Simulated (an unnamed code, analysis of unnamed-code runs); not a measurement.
# monolayer GeS with Te_S, part 2 of 2

We look for the structure, spin, formation energy and gap states of neutral Te_S in monolayer GeS. Model: a cell of 48 host atoms with 1 S taken out and 1 Te put in.

unnamed code; plane-wave PAW DFT, PBE; supercells relaxed in a periodic cell with vacuum, the primitive cell and the final single points with the Coulomb interaction cut along the normal.

So far, gap on the k-mesh (eV): step 4 (band edges against the vacuum level) 1.78.

**5. Relaxing the neutral defect**

Level of this step: plane-wave PAW DFT, PBE, fully periodic cell with vacuum; relaxation of a defect in a monolayer at fixed charge, a uniform background where charged; PAW set soft_1 (unnamed code).

Atoms start from random displacements, so no symmetry is imposed. The relaxation runs in a plain periodic cell, 17 Å high against 32 Å with the cut-off, with 14 Å between the perfect sheet and its image; that is cheaper, but a defect with a dipole feels the field of its images there.

q0.relax/input.yaml reads:

```yaml
crystal:
  lattice:
    - [13.58514532, 0.0, 0.0]
    - [0.0, 14.55661025, 0.0]
    - [0.0, 0.0, 17.0]
  atoms:
    - { symbol: Ge, position: [0.00127442, 0.0, 0.42437476] }
    - { symbol: Ge, position: [0.16794109, 0.125, 0.57562524] }
    - { symbol: S, position: [0.28872558, 0.25, 0.56219728] }
    - { symbol: S, position: [0.12205891, 0.125, 0.43780272] }
    - { symbol: Ge, position: [0.00127442, 0.25, 0.42437476] }
    - { symbol: Ge, position: [0.16794109, 0.375, 0.57562524] }
    - { symbol: S, position: [0.28872558, 0.5, 0.56219728] }
    - { symbol: S, position: [0.12205891, 0.375, 0.43780272] }
    - { symbol: Ge, position: [0.00127442, 0.5, 0.42437476] }
    - { symbol: Ge, position: [0.16794109, 0.625, 0.57562524] }
    - { symbol: S, position: [0.28872558, 0.75, 0.56219728] }
    - { symbol: S, position: [0.12205891, 0.625, 0.43780272] }
    - { symbol: Ge, position: [0.00127442, 0.75, 0.42437476] }
    - { symbol: Ge, position: [0.16794109, 0.875, 0.57562524] }
    - { symbol: S, position: [0.28872558, 1.0, 0.56219728] }
    - { symbol: S, position: [0.12205891, 0.875, 0.43780272] }
    - { symbol: Ge, position: [0.33460776, 0.0, 0.42437476] }
    - { symbol: Ge, position: [0.50127442, 0.125, 0.57562524] }
    - { symbol: S, position: [0.62205891, 0.25, 0.56219728] }
    - { symbol: S, position: [0.45539224, 0.125, 0.43780272] }
    - { symbol: Ge, position: [0.33460776, 0.25, 0.42437476] }
    - { symbol: Ge, position: [0.50127442, 0.375, 0.57562524] }
    - { symbol: Te, position: [0.62205891, 0.5, 0.56219728] }
    - { symbol: S, position: [0.45539224, 0.375, 0.43780272] }
    - { symbol: Ge, position: [0.33460776, 0.5, 0.42437476] }
    - { symbol: Ge, position: [0.50127442, 0.625, 0.57562524] }
    - { symbol: S, position: [0.62205891, 0.75, 0.56219728] }
    - { symbol: S, position: [0.45539224, 0.625, 0.43780272] }
    - { symbol: Ge, position: [0.33460776, 0.75, 0.42437476] }
    - { symbol: Ge, position: [0.50127442, 0.875, 0.57562524] }
    - { symbol: S, position: [0.62205891, 1.0, 0.56219728] }
    - { symbol: S, position: [0.45539224, 0.875, 0.43780272] }
    - { symbol: Ge, position: [0.66794109, 0.0, 0.42437476] }
    - { symbol: Ge, position: [0.83460776, 0.125, 0.57562524] }
    - { symbol: S, position: [0.95539224, 0.25, 0.56219728] }
    - { symbol: S, position: [0.78872558, 0.125, 0.43780272] }
    - { symbol: Ge, position: [0.66794109, 0.25, 0.42437476] }
    - { symbol: Ge, position: [0.83460776, 0.375, 0.57562524] }
    - { symbol: S, position: [0.95539224, 0.5, 0.56219728] }
    - { symbol: S, position: [0.78872558, 0.375, 0.43780272] }
    - { symbol: Ge, position: [0.66794109, 0.5, 0.42437476] }
    - { symbol: Ge, position: [0.83460776, 0.625, 0.57562524] }
    - { symbol: S, position: [0.95539224, 0.75, 0.56219728] }
    - { symbol: S, position: [0.78872558, 0.625, 0.43780272] }
    - { symbol: Ge, position: [0.66794109, 0.75, 0.42437476] }
    - { symbol: Ge, position: [0.83460776, 0.875, 0.57562524] }
    - { symbol: S, position: [0.95539224, 1.0, 0.56219728] }
    - { symbol: S, position: [0.78872558, 0.875, 0.43780272] }
basis:
  ecutwfc: 420
  xc_grid: 2
hamiltonian:
  xc: pbe
  pseudopotentials: { kind: paw, paw: { folder: soft_1 } }
kpoints:
  mp_grid: { grid: [2, 2, 1] }
scf:
  occupations: { method: fixed }
  max_iter: 60
output:
  forces: true
relax:
  f_tol: 0.02
  max_steps: 80
  random_displacement: { amplitude: 0.08, seed: 8962 }
```

The run is started by

```bash
$ dft run input.yaml --threads 32 --pin off --max-ram 84787MiB --backend cuda --events-out ev --progress --plain --runs-dir out --max-vram 78GiB
```

Numbers of over 12 decimals in the logs are rounded to 6 here.

What it wrote:

```text
[... repeated set-up lines and file paths are left out, and long positions are rounded to six places ...]
[...]
Crystal: 48 atoms, lattice volume = 3361.812 Å³
Basis set: ecut = 420 eV, 65757 PW (Γ), exchange–correlation on 192×200×240 points (8 copies of the dense FFT grid, shifted against one another)
Bands: 294, of which v1, the nominal top of the filled ones, is band 245 counted from 1 (244 counted from 0)
Symmetry: 1 space group operations
k-points: 4
[...]
SCF iter   1: F=—  HF=-130821.616122 eV  |F-HF|=—  |Δ(HF+E_count)|=         —  Δρ=2.06e-2  dr2=2.44e1  ethr=3.10e-3  ⟨swp⟩=5.2  Hψ=3749  notcnv=0  defer=179
[...]
SCF iter   2: F=—  HF=-130815.749570 eV  |F-HF|=—  |Δ(HF+E_count)|=    5.87e0  Δρ=9.29e-3  dr2=2.38e0  ethr=3.10e-3  ⟨swp⟩=3.0  Hψ=1773  notcnv=0  defer=178
[...]
SCF iter  10: F=-130815.556508 eV  HF=-130815.556509 eV  |F-HF|=2.72e-7  |Δ(HF+E_count)|=   7.98e-7  Δρ=5.38e-6  dr2=1.41e-6  ethr=2.04e-9  ⟨swp⟩=4.8  Hψ=3539  notcnv=0
SCF 1 converged in 10 iterations: F = -130815.556508 eV  dr2 = 1.41e-6
[...]
relax step   1: F+E_penalty+E_count = -130815.55650847 eV  Δ(F+E_penalty+E_count) = +0.000e0 eV  max|allowed force component| = 3.361e0 eV/Å  Δτ_max = 0.0000 Å  (10 SCF iters, dr2 threshold 1.00e-5 eV, accepted)
[...]
relax step   2: F+E_penalty+E_count = -130817.56023051 eV  Δ(F+E_penalty+E_count) = -2.004e0 eV  max|allowed force component| = 6.873e-1 eV/Å  Δτ_max = 0.1920 Å  (6 SCF iters, dr2 threshold 1.00e-4 eV, accepted)
relax step   3: F+E_penalty+E_count = -130817.92533321 eV  Δ(F+E_penalty+E_count) = -3.651e-1 eV  max|allowed force component| = 2.351e-1 eV/Å  Δτ_max = 0.1942 Å  (6 SCF iters, dr2 threshold 2.95e-5 eV, accepted)
relax step   4: F+E_penalty+E_count = -130817.98273277 eV  Δ(F+E_penalty+E_count) = -5.740e-2 eV  max|allowed force component| = 1.354e-1 eV/Å  Δτ_max = 0.2000 Å  (7 SCF iters, dr2 threshold 3.45e-6 eV, accepted)
relax step   5: F+E_penalty+E_count = -130818.00895690 eV  Δ(F+E_penalty+E_count) = -2.622e-2 eV  max|allowed force component| = 6.030e-2 eV/Å  Δτ_max = 0.0945 Å  (7 SCF iters, dr2 threshold 2.15e-6 eV, accepted)
relax step   6: F+E_penalty+E_count = -130818.01113548 eV  Δ(F+E_penalty+E_count) = -2.179e-3 eV  max|allowed force component| = 1.625e-2 eV/Å  Δτ_max = 0.0206 Å  (6 SCF iters, dr2 threshold 7.21e-7 eV, accepted)
[...]
relax step   7: F+E_penalty+E_count = -130818.01113558 eV  Δ(F+E_penalty+E_count) = -1.041e-7 eV  max|allowed force component| = 1.622e-2 eV/Å  Δτ_max = 0.0000 Å  (3 SCF iters, accepted)
SCF converged after 3 iterations
[...]
atom  38  Ge    -0.00055706     0.00648783    -0.00101753
  [... 1 atom left out ...]
  atom  40  S     -0.00018880     0.00060496    -0.00328025
  atom  41  Ge     0.00651771    -0.00006661    -0.01601549
  atom  42  Ge    -0.00174730    -0.00786497    -0.00215066
  [... 1 atom left out ...]
  atom  44  S     -0.00033430    -0.00236617    -0.00350154
  [... 4 atoms left out ...]
  max |Σ_I F_I| component: 2.28e-5 eV/Å
--- Relaxed structure (7 steps of the walk, 7 accepted, 0 SCFs on fresh bases) ---
  F+E_penalty+E_count = -130818.01113558 eV   max|allowed force component| = 1.622e-2 eV/Å
  atoms:
    - { symbol: Ge, position: [0.002284, 3.651563016316451e-5, 0.418350] }
    - { symbol: Ge, position: [0.163683, 0.124036, 0.570559] }
    [... 19 atoms left out ...]
    - { symbol: Ge, position: [0.492957, 0.359136, 0.583379] }
    - { symbol: Te, position: [0.630669, 0.499877, 0.597194] }
    - { symbol: S, position: [0.458520, 0.374535, 0.444254] }
    [... 1 atom left out ...]
    - { symbol: Ge, position: [0.493012, 0.640681, 0.583413] }
    [... 1 atom left out ...]
    - { symbol: S, position: [0.458483, 0.625450, 0.444326] }
    [... 9 atoms left out ...]
    - { symbol: Ge, position: [0.836722, 0.372895, 0.573617] }
    [... 1 atom left out ...]
    - { symbol: S, position: [0.787811, 0.374287, 0.437342] }
    - { symbol: Ge, position: [0.667226, 0.500034, 0.436408] }
    - { symbol: Ge, position: [0.836785, 0.627182, 0.573721] }
    [... 1 atom left out ...]
    - { symbol: S, position: [0.787800, 0.625794, 0.437465] }
    [... 4 atoms left out ...]
```

The job ended after 7.9 s (1 × NVIDIA GB200 with 32 threads of Arm Neoverse V2, shared host; peak memory 1.8 GiB; 32 s of CPU time).

In the next tables energies count from the displaced start, and moves from the positions in the input.

Relaxation path:

```csv
step,energy less that of the first step (eV),largest force component (eV/Å)
1,0.0000,3.3612
2,-2.0037,0.6873
3,-2.3688,0.2351
4,-2.4262,0.1354
5,-2.4524,0.0603
6,-2.4546,0.0163
7,-2.4546,0.0162
```

The atoms that moved most (Å, from the sites as typed, ahead of the random displacement, the mean shift of all atoms taken out):

```csv
atom,dx,dy,dz,length
Te23,0.114,-0.002,0.593,0.604
Ge22,-0.116,-0.231,0.130,0.290
Ge26,-0.115,0.228,0.131,0.287
Ge41,-0.013,0.000,0.203,0.204
S28,0.039,0.006,0.110,0.116
S24,0.039,-0.007,0.108,0.115
S4,0.014,0.000,-0.108,0.109
S16,0.014,0.001,-0.108,0.109
```

The atoms nearest to the centre after the run:

```csv
atom,distance (Å)
Te23,0.606
Ge41,2.225
Ge26,2.720
Ge22,2.722
Ge38,3.459
Ge42,3.460
S28,3.505
S24,3.506
```

With the common shift of the atoms taken out, the largest displacement is 0.60 Å, and the sheet with its defect is 0.47 Å thicker than the perfect one.

**6. Energies and states on the vacuum scale**

Single points with the cut-off give energies without the images along the normal, and levels against the vacuum; the images in the plane remain.

The cell differs from the one that the last finished run ended in (c 17.000 → 32.000 Å).

q0.point.pbe/input.yaml reads:

```yaml
crystal:
  lattice:
    - [13.58514532, 0.0, 0.0]
    - [0.0, 14.55661025, 0.0]
    - [0.0, 0.0, 32.0]
  atoms:
    - { symbol: Ge, position: [0.00228392, 3.652e-05, 0.45662318] }
    - { symbol: Ge, position: [0.16368267, 0.1240363, 0.53748426] }
[... 19 atom lines left out ...]
    - { symbol: Ge, position: [0.49295687, 0.35913579, 0.54429531] }
    - { symbol: Te, position: [0.63066878, 0.49987683, 0.55163421] }
[... 2 atom lines left out ...]
    - { symbol: Ge, position: [0.49301182, 0.64068129, 0.54431312] }
[... 11 atom lines left out ...]
    - { symbol: Ge, position: [0.83672233, 0.37289494, 0.53910927] }
[... 2 atom lines left out ...]
    - { symbol: Ge, position: [0.66722602, 0.50003435, 0.46621692] }
    - { symbol: Ge, position: [0.83678454, 0.62718157, 0.53916438] }
[... 5 atom lines left out ...]
    - { symbol: S, position: [0.78907217, 0.87471178, 0.46576107] }
  periodic: [true, true, false]
basis:
  ecutwfc: 420
  xc_grid: 2
hamiltonian:
  xc: pbe
  pseudopotentials: { kind: paw, paw: { folder: soft_1 } }
kpoints:
  mp_grid: { grid: [2, 2, 1] }
scf:
  occupations: { method: fixed }
  max_iter: 60
output:
  forces: true
  eigenvalues: true
  eigenstates: { localisation: true }
  populations: true
  band_densities: [{ bands: [v1, v1] }, { bands: [c1, c1] }]
  write_density: true
  write_potential: true
  volumetric_format: npy
checkpoint:
  write: "../q0.point.pbe.run"
  compress: false
  write_wavefunctions: false
  write_every: 100000
```

What it wrote:

```text
[...]
Crystal: 48 atoms, lattice volume = 6328.117 Å³
Basis set: ecut = 420 eV, 123699 PW (Γ), exchange–correlation on 192×200×432 points (8 copies of the dense FFT grid, shifted against one another)
Bands: 294, of which v1, the nominal top of the filled ones, is band 245 counted from 1 (244 counted from 0)
[...]
k-points: 4
[...]
SCF iter  12: F=—  HF=-130818.011097 eV  |F-HF|=—  |Δ(HF+E_count)|=   2.55e-7  Δρ=1.54e-6  dr2=1.38e-7  ethr=1.60e-10  ⟨swp⟩=3.5  Hψ=1986  notcnv=0  defer=185
SCF iter  13: F=-130818.011097 eV  HF=-130818.011097 eV  |F-HF|=2.43e-8  |Δ(HF+E_count)|=   8.40e-8  Δρ=7.76e-7  dr2=5.76e-8  ethr=2.04e-11  ⟨swp⟩=30.0  Hψ=13302  notcnv=0
SCF 1 converged in 13 iterations: F = -130818.011097 eV  dr2 = 5.76e-8
[...]
SCF converged after 13 iterations
Free energy (F): -130818.011097 eV
[...]
Fermi energy:    -5.080127 eV
[...]
--- Löwdin populations: 48 sites ---
[...]
spilling = 0.004345 (of n_electrons = 490.000000)
--- Band densities, each state counted as filled ---
[...]
```

Wall time 13 s (1 × NVIDIA GB200 with 32 threads); peak memory 6.2 GiB; 1.8 min of CPU time.

With the cut-off the largest force on the relaxed structure is 0.019 eV/Å, so the structure stays at rest.

States next to the filling edge at the first k-point, on the run's own zero (eigenstates.tsv). The participation number counts the atoms that a state is spread over, of 48; bands count from 0.

```csv
spin,band,energy (eV),occupation,participation,largest share on,share
both,239,-5.533,2.00,25.7,Te23,0.11
both,240,-5.434,2.00,31.2,S24,0.06
both,241,-5.433,2.00,31.4,S28,0.06
both,242,-5.182,2.00,36.7,S15,0.05
both,243,-5.106,2.00,35.1,S15,0.04
both,244,-5.080,2.00,23.8,Te23,0.12
both,245,-3.250,0.00,39.9,Ge41,0.04
both,246,-3.194,0.00,33.2,Ge18,0.05
both,247,-3.152,0.00,33.5,Ge33,0.05
both,248,-2.898,0.00,31.3,Ge41,0.05
both,249,-2.882,0.00,37.4,Ge9,0.05
```

Under PBE at the first k-point of a 2×2×1 Γ-centred mesh, the highest filled state is spread over 24 of 48 atoms, and the lowest empty one, 1.83 eV above it, is spread over 40 of 48 atoms.

Formation energy from total energies, with S (S12 rings, Pnnm; not the stable S8 form) and Te (trigonal tellurium) as references:

```csv
total moment (μB),formation energy (eV)
0,0.59
```

At the limits that the elements set: 0.10 eV (Ge-rich) and 0.59 eV (S-rich); other compounds of these elements are not counted.

**7. Outcome**

```json
{
  "valence top of the perfect sheet below vacuum": "5.12 eV",
  "gap of the perfect sheet (PBE)": "1.78 eV",
  "largest displacement, common shift taken out": "0.60 Å",
  "atoms nearest to the centre": "Te 0.61, Ge 2.22, Ge 2.72, Ge 2.72, Ge 3.46, Ge 3.46, S 3.51, S 3.51 Å",
  "formation energy, elements as references (PBE)": "0.59 eV",
  "moment of the lowest state among those obtained": "0 μB",
  "levels over 0.1 eV inside the gap, on about a quarter of the atoms or fewer": "0"
}
```

What this shows: Under PBE the neutral defect costs 0.59 eV against the perfect sheet and the elements' reference phases, without spin polarisation, the only state obtained. At the first k-point no level inside the gap and clear of its edges is confined to about a quarter of the atoms or fewer. Keep in mind: the images lie 13.6 Å apart in the plane; semilocal functionals make the gap too small and spread bound carriers; Kohn–Sham levels are not transition levels, and excitons, strong in sheets, are left out; spin–orbit coupling, which matters for the heavy atoms here, is left out; a free-standing sheet, no substrate.

[Logs are printed without paths, hosts, clocks, repeated set-up lines and the standing remarks that a program may print on its own settings, such as how far it seeks lower states.]

[Hosts, paths, dates, database ids (printed as entryN), source tags and the programs' standing remarks are cut or masked in the printed files.]

[Maps of the electrostatic potential energy from the unnamed code leave out the sawtooth potential of an applied field or a dipole correction, so their vacuum need not be flat.]
